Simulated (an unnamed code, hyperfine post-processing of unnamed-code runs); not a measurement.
# Reading the 119Sn spectrum of MnSnO3

Calculated values: DFT, PBEsol+U, plane-wave PAW, default files (PAW set soft_2), collinear spin, scalar-relativistic (unnamed code), contact and point-dipole shifts scaled to 330 K with Θ = 0 K (a pure Curie law); spin-only moments, above the ordering temperature.

```cif
data_structure
_symmetry_space_group_name_H-M 'P 1'
_symmetry_Int_Tables_number 1
_cell_length_a 5.7400
_cell_length_b 5.7400
_cell_length_c 5.7400
_cell_angle_alpha 55.650
_cell_angle_beta 55.650
_cell_angle_gamma 55.650
_cell_volume 120.23
loop_
_atom_site_label
_atom_site_type_symbol
_atom_site_fract_x
_atom_site_fract_y
_atom_site_fract_z
_atom_site_occupancy
Sn1 Sn 0.15088 0.15088 0.15088 1
Sn2 Sn 0.84912 0.84912 0.84912 1
Mn3 Mn 0.36294 0.36294 0.36294 1
Mn4 Mn 0.63706 0.63706 0.63706 1
O5 O 0.55433 0.22918 0.95589 1
O6 O 0.95589 0.55433 0.22918 1
O7 O 0.22918 0.95589 0.55433 1
O8 O 0.44567 0.77082 0.04411 1
O9 O 0.04411 0.44567 0.77082 1
O10 O 0.77082 0.04411 0.44567 1
```

119Sn MAS at 9.4 T (150.1 MHz), 40 kHz, 330 K; contact and dipolar shift alone, no orbital or quadrupolar part; lines under 1.5 % of the strongest are left out. Lines of the NMR spectrum (strongest = 100):

```tsv
position (ppm)	intensity
138058.6	2.0
138325.2	11
138591.7	64
138858.2	100
139124.7	47
139391.3	13
139657.8	51
139924.3	25
140190.8	14
140457.4	3.9
```

**Question.** Which lines are isotropic ones rather than spinning sidebands, and which Sn atoms give them?

Sidebands are spaced by 267 ppm (the spinning rate over the resonance of 150.1 MHz). An isotropic line need not be the tallest: it is the area-weighted centre of its own family of sidebands, and the one that stays put when the rate is changed. Isotropic shifts: 139125 ppm for atom 1 and the 1 atom equivalent to it (10 Mn through links of 87° (3), 118° (3) and 128 to 136° (6)), reduced anisotropy 1184 ppm.

Cost of the run (unnamed code, SCF and fields at the nuclei, PBEsol+U, spin-polarised, MnSnO3, 10 atoms, k-mesh 5×5×5, cutoff 420 eV): 11 s of wall time on 4 threads of Arm Neoverse V1, shared host.

[Logs are printed without paths, hosts, clocks, repeated set-up lines and the standing remarks that a program may print on its own settings, such as how far it seeks lower states.]

[Hosts, paths, dates, database ids (printed as entryN), source tags and the programs' standing remarks are cut or masked in the printed files.]
